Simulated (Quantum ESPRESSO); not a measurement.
# ZnS (F-43m): functionals and potentials for phonons, part 4 of 4

How much do the vibrations of ZnS (F-43m) move from one level of theory to another?

Quantum ESPRESSO 7.5; DFT LDA, scalar-relativistic, plane waves, PseudoDojo norm-conserving pseudopotentials.

So far. Step 11 (Zone-centre analysis, PBE, PseudoDojo NC): With PBE and PseudoDojo NC the highest optical mode lies at 260 cm⁻¹, -10.9 % from the first level, in a cell 8.8 % larger. Step 13 (The LO-TO splitting (0 0 1)): The field moves one mode, from 260 to 326 cm⁻¹; the others stay.

The database entry behind the starting cell differs from later determinations by our own check (about 0.1 % short), so it need not match the best structure at ambient conditions.

## 16. Zone-centre response, PBEsol, PseudoDojo NC

Level of this step: DFT PBEsol, scalar-relativistic, plane waves, PseudoDojo norm-conserving pseudopotentials (Quantum ESPRESSO).

It starts from a fresh copy of the ground state of step 15.

ph.in reads:

```
phonons
&INPUTPH
  prefix = 'x'
  outdir = './tmp'
  fildyn = 'g.dyn'
  tr2_ph = 1.0d-18
  epsil  = .true.
/
0.000000000000 0.000000000000 0.000000000000
```

Launch:

```console
$ OMP_NUM_THREADS=1 mpirun -n 4 ph.x -nk 4 -in ph.in > ph.out
```

What it wrote:

```text
[banners, grids, parts of the stress and lines that vanish by symmetry left out]
[banner, memory and clock lines left out]
Program PHONON v.7.5

[...]
Exchange-correlation= PBESOL
                           (   1   4  10   8   0   0   0)
[...]
kinetic-energy cut-off    =      84.0000  Ry
     charge density cut-off    =     336.0000  Ry
     convergence threshold     =      1.0E-18
[...]
Exchange-correlation= PBESOL
                           (   1   4  10   8   0   0   0)
[...]
q = (   0.0000000   0.0000000   0.0000000 )
     25 Sym.Ops. (with q -> -q+G )
     G cutoff =  436.3654  (  26933 G-vectors)     FFT grid: ( 45, 45, 45)
     number of k points=    29
[...]
Mode symmetry, T_d (-43m)  point group:
[...]
Dielectric constant
[...]
End of electric fields calculation
          Dielectric constant in cartesian axis
          (       6.244906132      -0.000000000      -0.000000000 )
[...]
Ey  (       -0.00000        1.95615        0.00000 )
      Ez  (       -0.00000        0.00000        1.95615 )
           atom    2  S     Mean Z*:       -1.97330
      Ex  (       -1.97330        0.00000        0.00000 )
      Ey  (        0.00000       -1.97330       -0.00000 )
      Ez  (        0.00000       -0.00000       -1.97330 )
          Effective charges Sum: Mean:       -0.01715
[...]
Effective charges (d Force / dE) in cartesian axis with asr applied:
           atom    1  Zn    Mean Z*:        1.96473
[...]
atom    2  S     Mean Z*:       -1.96473
[...]
q = (    0.000000000   0.000000000   0.000000000 )
[...]
freq (    1) =      -0.134764 [THz] =      -4.495256 [cm-1]
     freq (    2) =      -0.134764 [THz] =      -4.495256 [cm-1]
     freq (    3) =      -0.134764 [THz] =      -4.495256 [cm-1]
     freq (    4) =       8.337781 [THz] =     278.118432 [cm-1]
     freq (    5) =       8.337781 [THz] =     278.118432 [cm-1]
     freq (    6) =       8.337781 [THz] =     278.118432 [cm-1]
[...]
Mode symmetry, T_d (-43m)  point group:
     freq (   1-   3) =         -4.5  [cm-1]   --> T_2  G_15 P_4   I+R
     freq (   4-   6) =        278.1  [cm-1]   --> T_2  G_15 P_4   I+R
```

The job ended after 13 min (4 MPI ranks of Intel Xeon at 2.50GHz (Skylake/Cascade Lake), shared host).

Numbers from this step:

```yaml
miss_of_the_charge_sum_rule: 0.01715 e
largest_acoustic_frequency_at_the_zone_centre_before_the_sum_rule: -4.5 cm⁻¹
highest_optical_zone_centre_mode_no_lo_to_term: 278.1 cm⁻¹
lowest_optical_zone_centre_mode: 278.1 cm⁻¹
mean_high_frequency_dielectric_constant: 6.245
largest_born_charge_in_size_third_of_the_trace: 1.973 e
```

Born charge (rows field, columns displacement), before the sum rule (e), principal values of the symmetric part by kind of site:

```csv
atom,atoms with these values,low,middle,high,mean
Zn1,1,1.96,1.96,1.96,1.96
S2,1,-1.97,-1.97,-1.97,-1.97
```

In full for S2:

```
-1.97  0.00  0.00
 0.00 -1.97  0.00
 0.00  0.00 -1.97
```

The acoustic modes at Γ come out as far as 4.5 cm⁻¹ from zero, where they should vanish, a small numerical error; the Born charges miss their sum rule by 0.017 e, which is good.

## 17. Modes with the sum rule, PBEsol, PseudoDojo NC

dynmat.in reads:

```
&INPUT
  fildyn = 'g.dyn'
  asr    = 'simple'
  fileig = 'dynmat.eig'
  lperm  = .true.
/
```

Launch:

```console
$ dynmat.x -in dynmat.in > dynmat.out
```

What it wrote:

```text
[banners, grids, parts of the stress and lines that vanish by symmetry left out]
[banner, memory and clock lines left out]
Program DYNMAT v.7.5

     Reading Dynamical Matrix from file g.dyn
     ...Force constants read
     ...epsilon and Z* read
     A direction for q was not specified:TO-LO splitting will be absent

     Polarizability (A^3 units)
     multiply by 0.363861 for Clausius-Mossotti correction
        16.055445   -0.000000   -0.000000
        -0.000000   16.055445   -0.000000
[...]
IR activities are in (D/A)^2/amu units

# mode   [cm-1]    [THz]      IR
    1      0.00    0.0000    0.0000
    2      0.00    0.0000    0.0000
    3      0.00    0.0000    0.0000
    4    278.19    8.3398    4.1400
    5    278.19    8.3398    4.1400
    6    278.19    8.3398    4.1400

Electronic dielectric permittivity tensor (relative, adimensional)
[...]
... with zone-center polar mode contributions
[...]
0.000000    9.211008    0.000000
         0.000000    0.000000    9.211008
```

Run time: 0.92 s. Hardware: 1 thread.

Read from the output:

- highest optical zone-centre mode (no LO-TO term): 278.2 cm⁻¹
- lowest optical zone-centre mode: 278.2 cm⁻¹
- mean static dielectric constant: 9.211

Unit eigenvectors of the mass-weighted matrix after the sum rule; no LO-TO term. Modes at Γ, with each element's share of the kinetic energy:

```csv
mode,frequency (cm⁻¹),symmetry,Zn %,S %
1,0.0,acoustic,67,33
2,0.0,acoustic,67,33
3,0.0,acoustic,67,33
4,278.2,T2,33,67
5,278.2,T2,33,67
6,278.2,T2,33,67
```

With PBEsol and PseudoDojo NC the highest optical mode lies at 278 cm⁻¹, -4.5 % from the first level, in a cell 3.5 % larger.

## 18. A frozen mode, PBEsol, PseudoDojo NC

The atoms are moved along one mode, by 0.015 Å at most in any Cartesian component, and the restoring forces give its frequency without the response code: a check of the response kernel of this functional.

frozen.in reads:

```
&CONTROL
  calculation = 'scf'
  prefix      = 'x'
  outdir      = './tmp'
  pseudo_dir  = './pseudo'
  tprnfor     = .true.
/
&SYSTEM
  ibrav       = 0
  nat         = 2
  ntyp        = 2
  ecutwfc     = 84.0
  occupations = 'fixed'
  nbnd        = 15
/
&ELECTRONS
  conv_thr         = 1.0d-11
  mixing_beta      = 0.7
  electron_maxstep = 100
/
ATOMIC_SPECIES
 Zn     65.3800  Zn.upf
 S      32.0600  S.upf
CELL_PARAMETERS angstrom
     0.000000000    2.679300948    2.679300948
     2.679300948    0.000000000    2.679300948
     2.679300948    2.679300948    0.000000000
ATOMIC_POSITIONS crystal
 Zn     0.251372686   0.248627314   0.248627314
 S     -0.002799238   0.002799238   0.002799238
K_POINTS automatic
 8 8 8 0 0 0
```

Launch:

```console
$ OMP_NUM_THREADS=1 mpirun -n 4 pw.x -nk 4 -in frozen.in > frozen.out
```

What it wrote:

```text
[banners, grids, parts of the stress and lines that vanish by symmetry left out]
[banner, memory and clock lines left out]
Program PWSCF v.7.5

[...]
kinetic-energy cutoff     =      84.0000  Ry
     charge density cutoff     =     336.0000  Ry
     scf convergence threshold =      1.0E-11
[...]
Exchange-correlation= PBESOL
                           (   1   4  10   8   0   0   0)
[...]
4 Sym. Ops. (no inversion) found
[...]
number of k points=    95
[...]
End of self-consistent calculation
[...]
highest occupied, lowest unoccupied level (ev):     7.5986    9.6629
!    total energy              =    -439.98637351 Ry
[...]
convergence has been achieved in  10 iterations
[...]
atom    1 type  1   force =     0.00532098   -0.00000000    0.00000000
     atom    2 type  2   force =    -0.00532098    0.00000000   -0.00000000
     Total force =     0.007525     Total SCF correction =     0.000000

     XML data file, charge density, pseudopotentials, collected wavefunctions
```

Run time: 89 s. Hardware: 4 MPI ranks; 5.1 min of CPU time.

Read from the output:

```
gap on the k-mesh              : 2.064 eV
frequency from the forces      : 278.1 cm⁻¹
frequency from linear response : 278.2 cm⁻¹
```

The forces give 278.1 cm⁻¹ against 278.2 cm⁻¹ from linear response after the sum rule.

## 19. The LO-TO splitting (0 0 1)

dynmat.in reads:

```
&INPUT
  fildyn = 'g.dyn'
  asr    = 'simple'
  fileig = 'dynmat.eig'
  q(1)   = 0.0
  q(2)   = 0.0
  q(3)   = 1.0
/
```

Launch:

```console
$ dynmat.x -in dynmat.in > dynmat.out
```

What it wrote:

```text
[banner, memory and clock lines left out]
Program DYNMAT v.7.5

     Reading Dynamical Matrix from file g.dyn
     ...Force constants read
     ...epsilon and Z* read

     Polarizability (A^3 units)
     multiply by 0.363861 for Clausius-Mossotti correction
        16.055445   -0.000000   -0.000000
        -0.000000   16.055445   -0.000000
        -0.000000   -0.000000   16.055445

     IR activities are in (D/A)^2/amu units

# mode   [cm-1]    [THz]      IR
    1     -0.00   -0.0000    0.0000
    2      0.00    0.0000    0.0000
    3      0.00    0.0000    0.0000
    4    278.19    8.3398    4.1400
    5    278.19    8.3398    4.1400
    6    337.85   10.1286    4.1400
```

The job ended after 0.91 s (1 thread).

Read from the output:

* highest mode moved by the LO-TO term: 337.9 cm⁻¹

Zone-centre frequencies as printed; negative means imaginary. Modes:

```csv
mode,frequency (cm⁻¹)
1,0
2,0
3,0
4,278.2
5,278.2
6,337.9
```

The field moves one mode, from 278 to 338 cm⁻¹; the others stay.

## 20. The ladder

Simple sum rule. Levels:

```csv
functional,potentials,ecutwfc (Ry),k mesh,volume (Å³/atom),pressure (GPa),gap (eV),optical mode 1 (cm⁻¹),optical mode 2 (cm⁻¹),optical mode 3 (cm⁻¹),mean ε∞,CPU time (s)
LDA,PseudoDojo norm-conserving,84,8x8x8,18.58,0,2.123,291.2,291.2,291.2,6.348,2858
PBE,PseudoDojo norm-conserving,84,8x8x8,20.21,0,2.008,259.5,259.5,259.5,6.089,2939
PBEsol,PseudoDojo norm-conserving,84,8x8x8,19.23,0,2.083,278.2,278.2,278.2,6.245,2863
```

## 21. Summary of results

| Item | Value |
| --- | --- |
| space group after relaxation | F-43m |
| volume per atom | 18.6 Å³ |
| gap on the k-mesh | 2.12 eV |
| highest optical zone-centre mode (no LO-TO term) | 291.2 cm⁻¹ |
| highest mode moved by the LO-TO term | 347.1 cm⁻¹ |
| mean high-frequency dielectric constant | 6.35 |
| largest Born charge in size (third of the trace) | 1.93 e |
| mean static dielectric constant | 9.02 |
| imaginary optical modes at the zone centre, first level (no q mesh in this session) | none |
| highest listed optical mode, LDA with PseudoDojo NC | 291.2 cm⁻¹ |
| highest listed optical mode, PBE with PseudoDojo NC | 259.5 cm⁻¹ |
| highest listed optical mode, PBEsol with PseudoDojo NC | 278.2 cm⁻¹ |

Counted from their means, the levels span 8.4 % in volume and 11.5 % in the highest listed mode. Levels with a larger cell give a softer mode. At the LDA level the optical modes of ZnS (F-43m) at the zone centre (no LO-TO term) lie at 291 cm⁻¹. Along the directions run, the highest mode that the macroscopic field moves lies at 347 cm⁻¹. Lattice motion raises the mean dielectric constant from 6.348 to 9.023. The Born charge of Zn is 1.910 e against a formal charge of +2, close to the ionic value. The Lyddane-Sachs-Teller relation holds: (ωLO/ωTO)² is 1.42 and ε₀/ε∞ is 1.42. These are harmonic frequencies at zero temperature: anharmonic shifts and linewidths and thermal expansion are left out.

[Host names and launcher messages were left out of these logs when they were recorded.]

[Logs are printed without paths, hosts, clocks, repeated set-up lines and the standing remarks that a program may print on its own settings, such as how far it seeks lower states.]

[Hosts, paths, dates, database ids (printed as entryN), source tags and the programs' standing remarks are cut or masked in the printed files.]
